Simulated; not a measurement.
# GaP (F-43m): converging the high-frequency dielectric constant, part 2 of 2

Aim: ε∞ of GaP (F-43m) over meshes, functionals and two methods.

Linear response on several functionals, plane waves, PAW.

So far. Step 2 (Perturbation theory, PBE, 4×4×4): One over ε∞ averages 0.12, well under the quarter of exact exchange in PBE0, which by this rule of thumb may open the gap too far. Step 8 (Sum over states, PBE, 4×4×4): The sum gives ε∞ = 10.98 without local fields.

In doubt: masses and optical values from hybrid runs of this build are listed as unsure (step 13), which bears on optical spectra.

**9. Sum over states, PBE, 8×8×8**

Level of this step: independent-particle optics on PBE, plane waves, PAW.

File input.yaml:

```yaml
crystal:
  lattice:
    - [0.0, 2.72525, 2.72525]
    - [2.72525, 0.0, 2.72525]
    - [2.72525, 2.72525, 0.0]
  atoms:
    - { symbol: Ga, position: [0.0, 0.0, 0.0] }
    - { symbol: P, position: [0.25, 0.25, 0.25] }
kpoints:
  mp_grid: { grid: [8, 8, 8] }
hamiltonian:
  xc: pbe
scf:
  occupations: { method: fixed }
  n_extra_bands: 27
output:
  optics: { e_range: [0, 30], de: 0.1, sigma: 0.2 }
```

Launch:

```console
> dft run input.yaml --threads 3 --pin off --max-ram 92160MiB --backend cuda --events-out ev --progress --plain --runs-dir out --devices 1 --max-vram 13GiB  # rebuilt from the run's record
```

Numbers of over 12 decimals in the logs are rounded to 6 here.

Log:

```text
[...]
GPUs: using 1 of 1 available (devices: 1).
[...]
GPU FFT provider: cuFFT
GPU libraries: cuBLAS 13.8.2, cuFFT 12.4.0, cuSOLVER 12.3.4
Crystal: 2 atoms, lattice volume = 40.481 Å³
Basis set: ecut = 420 eV, 749 PW (Γ)
Bands: 36, of which v1, the nominal top of the filled ones, is band 9 counted from 1 (8 counted from 0)
Symmetry: 24 space group operations
[...]
--- Band table (eV; the first three rows and the last of 29) ---
  k-point 0: bands = [... 5 lower, -5.4064, 7.0859, 7.0859, 7.0859, 8.9143, 10.9710, 10.9710, 10.9710, ... 23 higher]
  k-point 1: bands = [... 5 lower, -5.2039, 5.4583, 6.8561, 6.8561, 9.5376, 11.3201, 11.3201, 11.5528, ... 23 higher]
  k-point 2: bands = [... 5 lower, -4.6303, 3.2111, 6.4233, 6.4233, 9.2434, 11.8254, 11.8254, 13.4326, ... 23 higher]
  k-point 28: bands = [... 5 lower, -2.3485, 0.5382, 3.5112, 3.6660, 11.7868, 11.9484, 13.1883, 13.2301, ... 23 higher]
[key lines of the parts left out:]
SCF converged after 8 iterations
Free energy (F): -4539.547886 eV
Fermi energy:    7.085933 eV
```

Run time: 8.2 s. Hardware: 1 × NVIDIA H100 80GB HBM3 (shared by 6 runs) with 3 threads of AMD EPYC 7R13 (Zen 3), shared host; peak memory 1 GiB.

This step gave:

* ε∞ without local fields (xx, yy, zz): 10.90, 10.90, 10.90
* electrons in the f-sum (xx, yy, zz): 9.132, 9.132, 9.132
* bands in the explicit sum (the static value is completed to all bands): 36

The sum gives ε∞ = 10.90 without local fields.

The ε₂, xx=yy=zz has structure finer than the step of the table below, so its rows give means over 1 eV, whole bins alone (the curve runs from 0 to 30 eV). Peaks (eV: height): 4.5: 34.1.

Independent particles, no local fields, Gaussian width 0.2 eV. Table of ε₂, xx=yy=zz by photon energy; means over each step:

```csv
photon energy (eV),"ε₂, xx=yy=zz"
1,1.8e-4
2,0.695
3,9.84
4,19.7
5,18.0
6,10.1
7,4.73
8,2.72
9,2.16
10,1.42
11,0.906
12,0.612
13,0.438
14,0.323
15,0.226
16,0.191
17,0.230
18,0.193
19,0.225
20,0.199
21,0.149
22,0.121
23,0.113
24,0.107
25,0.108
26,0.106
27,0.111
28,0.118
29,0.101
```

**10. Sum over states, PBE, 10×10×10**

Edit input.yaml of step 9 so:

```diff
@@ -9,3 +9,3 @@
 kpoints:
-  mp_grid: { grid: [8, 8, 8] }
+  mp_grid: { grid: [10, 10, 10] }
 hamiltonian:
```

Log:

```text
[...]
GPUs: using 1 of 1 available (devices: 1).
[...]
GPU FFT provider: cuFFT
GPU libraries: cuBLAS 13.8.2, cuFFT 12.4.0, cuSOLVER 12.3.4
Crystal: 2 atoms, lattice volume = 40.481 Å³
Basis set: ecut = 420 eV, 749 PW (Γ)
Bands: 36, of which v1, the nominal top of the filled ones, is band 9 counted from 1 (8 counted from 0)
Symmetry: 24 space group operations
[...]
--- Band table (eV; the first three rows and the last of 47) ---
  k-point 0: bands = [... 5 lower, -5.4074, 7.0847, 7.0847, 7.0847, 8.9133, 10.9706, 10.9706, 10.9706, ... 23 higher]
  k-point 1: bands = [... 5 lower, -5.2772, 5.9009, 6.9303, 6.9303, 9.4821, 11.2071, 11.2071, 11.2964, ... 23 higher]
  k-point 2: bands = [... 5 lower, -4.8999, 4.0929, 6.5955, 6.5955, 9.4097, 11.6652, 11.6652, 12.6242, ... 23 higher]
  k-point 46: bands = [... 5 lower, -2.3590, 0.5153, 3.5857, 3.7242, 11.1718, 11.3342, 13.8914, 13.9101, ... 23 higher]
[key lines of the parts left out:]
SCF converged after 8 iterations
Free energy (F): -4539.549882 eV
Fermi energy:    7.084717 eV
```

It took 11 s on 1 × NVIDIA H100 80GB HBM3 (shared by 6 runs) with 3 threads; peak memory 1.1 GiB; 19 s of CPU time.

This step gave:

```yaml
eps_infinity_without_local_fields_xx_yy_zz: 10.90, 10.90, 10.90
electrons_in_the_f_sum_xx_yy_zz: 9.139, 9.139, 9.139
bands_in_the_explicit_sum_the_static_value_is_completed_to_all_bands: 36
```

The sum gives ε∞ = 10.90 without local fields.

**11. A faulty input**

Edit input.yaml of step 10 so:

```diff
@@ -9,3 +9,3 @@
 kpoints:
-  mp_grid: { grid: [10, 10, 10] }
+  mp_grid: { grid: [2, 2, 2] }
 hamiltonian:
```

Log:

```text
[...]
GPUs: using 1 of 1 available (devices: 1).
[...]
GPU FFT provider: cuFFT
GPU libraries: cuBLAS 13.8.2, cuFFT 12.4.0, cuSOLVER 12.3.4
Crystal: 2 atoms, lattice volume = 40.481 Å³
Basis set: ecut = 420 eV, 749 PW (Γ)
Bands: 36, of which v1, the nominal top of the filled ones, is band 9 counted from 1 (8 counted from 0)
Symmetry: 24 space group operations
[...]
k-points: 3 of 8
[...]
GPU buffer pool allocated for 19683 grid points (all kernels)
[...]
SCF iter   1: F=—  HF=-4537.363436 eV  |F-HF|=—  |Δ(HF+E_count)|=         —  Δρ=1.71e-2  dr2=1.74e-1  ethr=1.77e-3  ⟨swp⟩=4.7  Hψ=411  notcnv=0  defer=73
[...]
SCF iter   8: F=-4537.318618 eV  HF=-4537.318618 eV  |F-HF|=3.64e-12  |Δ(HF+E_count)|=   1.95e-9  Δρ=1.06e-7  dr2=4.06e-12  ethr=1.00e-12  ⟨swp⟩=10.3  Hψ=884  notcnv=0
SCF 1 converged in 8 iterations: F = -4537.318618 eV  dr2 = 4.06e-12
[...]
Optics k sum: 0 of 3 k-points
Optics k sum: 1 of 3 k-points
[...]
Optics k sum: 3 of 3 k-points
[...]
SCF converged after 8 iterations
Free energy (F): -4537.318618 eV
[...]
Internal energy: -4537.318618 eV  (E = F + TS)
E sigma→0 (E₀):  -4537.318618 eV
Fermi energy:    7.453574 eV
[...]
--- Band table (eV) ---
  k-point 0: bands = [... 5 lower, -5.1052, 7.4536, 7.4536, 7.4536, 9.2159, 11.0990, 11.0990, 11.0990, ... 23 higher]
  k-point 1: bands = [... 5 lower, -2.9972, 0.6565, 6.2843, 6.2843, 8.9885, 11.9490, 11.9490, 15.6346, ... 23 higher]
  k-point 2: bands = [... 5 lower, -2.0420, 0.4969, 4.6719, 4.6719, 8.9162, 9.1204, 17.8977, 17.8977, ... 23 higher]
```

Run time: 3.8 s. Hardware: 1 × NVIDIA H100 80GB HBM3 (shared by 6 runs) with 3 threads; peak memory 0.97 GiB; 7.3 s of CPU time.

The run ended normally, though the input holds a fault or crude settings.

The fault: optics on a mesh far too coarse. So few points give a rough density and misweigh the transitions near the gap.

**12. A faulty input**

This step: dielectric response by perturbation theory, PBE, plane waves, PAW.

input.yaml, the sections that differ from step 11:

```yaml
kpoints:
  mp_grid: { grid: [1, 1, 1] }
scf:
  occupations: { method: fixed }
dielectric:
  field_mesh: kpoints
# crystal, hamiltonian: as in step 11
# output: removed
```

Log:

```text
GPUs: using 1 of 1 available (devices: 1).
[...]
GPU FFT provider: cuFFT
GPU libraries: cuBLAS 13.8.2, cuFFT 12.4.0, cuSOLVER 12.3.4
Crystal: 2 atoms, lattice volume = 40.481 Å³
Basis set: ecut = 420 eV, 749 PW (Γ), exchange–correlation on 54×54×54 points (8 copies of the dense FFT grid, shifted against one another)
Bands: 13, of which v1, the nominal top of the filled ones, is band 9 counted from 1 (8 counted from 0)
Symmetry: 24 space group operations
k-points: 1
[...]
GPU buffer pool allocated for 19683 grid points (all kernels)
[...]
SCF iter   1: F=—  HF=-4523.642790 eV  |F-HF|=—  |Δ(HF+E_count)|=         —  Δρ=8.32e-2  dr2=3.86e0  ethr=1.77e-3  ⟨swp⟩=5.0  Hψ=70  notcnv=0  defer=1
[...]
SCF iter   9: F=-4522.537490 eV  HF=-4522.537490 eV  |F-HF|=2.18e-11  |Δ(HF+E_count)|=   1.02e-9  Δρ=4.26e-7  dr2=7.04e-11  ethr=1.00e-12  ⟨swp⟩=6.0  Hψ=71  notcnv=0
SCF 1 converged in 9 iterations: F = -4522.537490 eV  dr2 = 7.04e-11
[...]
SCF converged after 9 iterations
Free energy (F): -4522.537490 eV
[...]
Internal energy: -4522.537490 eV  (E = F + TS)
E sigma→0 (E₀):  -4522.537490 eV
Fermi energy:    8.467068 eV
[...]
--- Band table (eV) ---
  k-point 0: bands = [... 5 lower, -4.3341, 8.4671, 8.4671, 8.4671, 10.0120, 11.4947, 11.4947, 11.4947]
[...]
ε∞ (high-frequency dielectric tensor):
        4.747097     0.000000     0.000000
       -0.000000     4.747097     0.000000
        0.000000     0.000000     4.747097
  Born effective charges Z* (e; rows j = field, columns β = displacement):
    site 0:
         3.34455    0.00000    0.00000
         0.00000    3.34455   -0.00000
         0.00000   -0.00000    3.34455
    site 1:
        -3.34455   -0.00000   -0.00000
        -0.00000   -3.34455    0.00000
        -0.00000    0.00000   -3.34455
  Z* charge neutrality: 6.613e-6 e pre-enforcement
[...]
```

It took 3 s on 1 × NVIDIA H100 80GB HBM3 (shared by 6 runs) with 3 threads; peak memory 0.91 GiB; 3.4 s of CPU time.

The run ended normally, though the input holds a fault or crude settings.

The fault: perturbation theory at the zone centre alone. One point can't sample the zone of a small cell, so density and response are both far off.

**13. Sum over states, HSE06, 6×6×6**

The independent-particle spectrum shows where the oscillator strength lies, before excitons and local fields.

This step: independent-particle optics on HSE06, plane waves, PAW.

Edit input.yaml of step 12 so:

```diff
@@ -9,8 +9,9 @@
 kpoints:
-  mp_grid: { grid: [1, 1, 1] }
+  mp_grid: { grid: [6, 6, 6] }
 hamiltonian:
-  xc: pbe
+  xc: hse06
 scf:
   occupations: { method: fixed }
-dielectric:
-  field_mesh: kpoints
+  n_extra_bands: 15
+output:
+  optics: { e_range: [0, 30], de: 0.1, sigma: 0.2 }
```

Log:

```text
[...]
GPUs: using 1 of 1 available (devices: 1).
[...]
davidson cushion auto → on  (no smearing: the cushion is to keep the highest requested band from converging to the state above it; pin scf.eigensolver.cushion to override)
[...]
GPU FFT provider: cuFFT
GPU libraries: cuBLAS 13.8.2, cuFFT 12.4.0, cuSOLVER 12.3.4
Crystal: 2 atoms, lattice volume = 40.481 Å³
Basis set: ecut = 420 eV, 749 PW (Γ)
[...]
Fermi energy:    6.652565 eV
[...]
--- Band table (eV; the first three rows and the last of 16) ---
  k-point 0: bands = [... 5 lower, -7.1272, 6.6526, 6.6526, 6.6526, 9.4531, 11.4208, 11.4208, 11.4208, ... 11 higher]
  k-point 1: bands = [... 5 lower, -6.7459, 4.1413, 6.2590, 6.2590, 9.9846, 12.0078, 12.0078, 12.6347, ... 11 higher]
  k-point 2: bands = [... 5 lower, -5.7232, 0.9981, 5.6740, 5.6740, 9.4079, 12.3854, 12.3854, 15.3492, ... 11 higher]
  k-point 15: bands = [... 5 lower, -3.8526, -0.4990, 2.9770, 3.1256, 10.8780, 11.1970, 15.3260, 15.3372, ... 11 higher]
[key lines of the parts left out:]
Free energy (F): -4540.599184 eV
```

The job ended after 16 s (1 × NVIDIA H100 80GB HBM3 (shared by 6 runs) with 3 threads; peak memory 1.2 GiB).

Numbers from this step:

```yaml
eps_infinity_without_local_fields_xx_yy_zz: 9.335, 9.335, 9.335
electrons_in_the_f_sum_xx_yy_zz: 9.636, 9.636, 9.636
bands_in_the_explicit_sum_the_static_value_is_completed_to_all_bands: 24
```

The sum gives ε∞ = 9.33 without local fields.

**14. The values together**

Times are wall times on 1 × NVIDIA H100 80GB HBM3 (shared by 6 runs) with 3 threads of AMD EPYC 7R13 (Zen 3), shared host, good to a factor of about two.

```csv
run,"ε∞, low",middle,high,mean,time
"perturbation theory, PBE, 4×4×4",8.58,8.58,8.58,8.58,4.5 s
"perturbation theory, PBE, 8×8×8",10.07,10.07,10.07,10.07,8.4 s
"perturbation theory, PBE, 10×10×10",10.25,10.25,10.25,10.25,11 s
"perturbation theory, LDA, 6×6×6 (response on 512 points)",10.92,10.92,10.92,10.92,13 s
"perturbation theory, r2SCAN, 6×6×6 (response on 216 points)",9.36,9.36,9.36,9.36,26 s
"perturbation theory, PBE, 6×6×6 (response on 512 points)",10.37,10.37,10.37,10.37,14 s
"sum over states, PBE, 4×4×4",10.98,10.98,10.98,10.98,5.6 s
"sum over states, PBE, 8×8×8",10.90,10.90,10.90,10.90,8.2 s
"sum over states, PBE, 10×10×10",10.90,10.90,10.90,10.90,11 s
"sum over states, PBE, 2×2×2 (optics on a mesh far too coarse)",11.52,11.52,11.52,11.52,3.8 s
"perturbation theory, PBE, 1×1×1 (perturbation theory at the zone centre alone)",4.75,4.75,4.75,4.75,3 s
"sum over states, HSE06, 6×6×6",9.33,9.33,9.33,9.33,16 s
```

**15. Results**

```yaml
perturbation_theory_pbe_10x10x10: 10.25, 10.25, 10.25
sum_over_states_pbe_10x10x10: 10.90, 10.90, 10.90
perturbation_theory_lda_6x6x6_response_on_512_points: 10.92, 10.92, 10.92
perturbation_theory_r2scan_6x6x6_response_on_216_points: 9.36, 9.36, 9.36
perturbation_theory_pbe_6x6x6_response_on_512_points: 10.37, 10.37, 10.37
sum_over_states_hse06_6x6x6: 9.33, 9.33, 9.33
```

By perturbation theory the mean goes from 8.58 on 4×4×4 to 10.25 on 10×10×10; the last step moves it by 1.8 %. By sum over states the mean goes from 10.98 on 4×4×4 to 10.90 on 10×10×10; the last step moves it by 0.0 %. The program integrates within each cell of the mesh, so this is no plain sum over the typed points. On 6×6×6 the functionals give 10.92 (LDA), 9.36 (r2SCAN) and 10.37 (PBE). The sum over HSE06 states gives 9.33; its wider gap lowers the response. Faulty inputs that left ε∞ within 3 % of the sound run are not shown: four empty bands in the optics and cutoff far too low. Perturbation theory holds local fields and the xc kernel, the sum over states neither; ions are clamped in both.

[Paths, hosts, dates, memory and timing lines, banners, echoed tables and standing remarks are left out of the program output.]

[Logs are printed without paths, hosts, clocks, repeated set-up lines and the standing remarks that a program may print on its own settings, such as how far it seeks lower states.]

[Runs of the session that timed out or met a known fault of the program may be left out.]

[Cells called generated may have been cut or substituted from an entry of the Crystallography Open Database or the Materials Project.]

[Hosts, paths, dates, database ids (printed as entryN), source tags and the programs' standing remarks are cut or masked in the printed files.]
